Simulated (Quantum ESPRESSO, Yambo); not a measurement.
PbSe (Clausthalite), treated twice.

The structure is cubic, space group Fm-3m (No. 225). Conventional cell: a = 6.121 Å, b = 6.121 Å, c = 6.121 Å, α = 90.00°, β = 90.00°, γ = 90.00°. Nearest to Pb lie 6 Se at 3.06 Å. Nearest to Se lie 6 Pb at 3.06 Å. Farther neighbours and most contacts between anions are not listed.

```xyz
2
Lattice="0.0000 3.0607 3.0607 3.0606 0.0000 3.0606 3.0606 3.0607 0.0000" Properties=species:S:1:pos:R:3 pbc="T T T"
Pb    0.0000    0.0000    0.0000
Se    3.0606    3.0606    3.0606
```

The cell and positions come from the Crystallography Open Database and are kept as given unless a step says otherwise. Spin-orbit coupling is left out unless a run names it.

The first (Yambo, G0W0 on PBE, norm-conserving files, 4×4×4 mesh, 165 bands, screening to 142.9 eV, Godby-Needs plasmon pole) moved the gap on the mesh from 0.30 eV to 0.73 eV.

What gap does the second give (Yambo, one-shot COHSEX on PBE, norm-conserving files, 4×4×4 mesh, 165 bands, screening to 142.9 eV, static)?

1.32 eV, that is +0.59 eV from the first. The static limit lacks the factor Z and usually overshoots.

In the one-shot COHSEX run levels were corrected at 2 k points alone, so a gap called «on the mesh» is the least over those, and an edge elsewhere would be missed.

The 4×4×4 mesh is coarse for this cell, which bears on the long-range parts of exchange and screening.

Measured cost of this study's runs, whether or not they are used above (PBE, PbSe, 2 atoms, cutoff 78 Ry), all on 4 MPI ranks of Arm Neoverse V1, shared host:

| program | run | k-mesh | bands | wall time |
| --- | --- | --- | --- | --- |
| Quantum ESPRESSO's pw.x | SCF | 6×6×6 | – | 7.6 s |
| Quantum ESPRESSO's pw.x | states at fixed density | 4×4×4 | 383 | 50 s |

Each time is that of one step. Some steps read the files of earlier runs, which need not all be listed here.

[Paths, hosts, dates, memory and timing lines, banners, echoed tables and standing remarks are left out of the program output.]

[Logs are printed without paths, hosts, clocks, repeated set-up lines and the standing remarks that a program may print on its own settings, such as how far it seeks lower states.]

[Runs of the session that timed out or met a known fault of the program may be left out.]

[Hosts, paths, dates, database ids (printed as entryN), source tags and the programs' standing remarks are cut or masked in the printed files.]

[This study's Quantum ESPRESSO runs used version 7.5.]
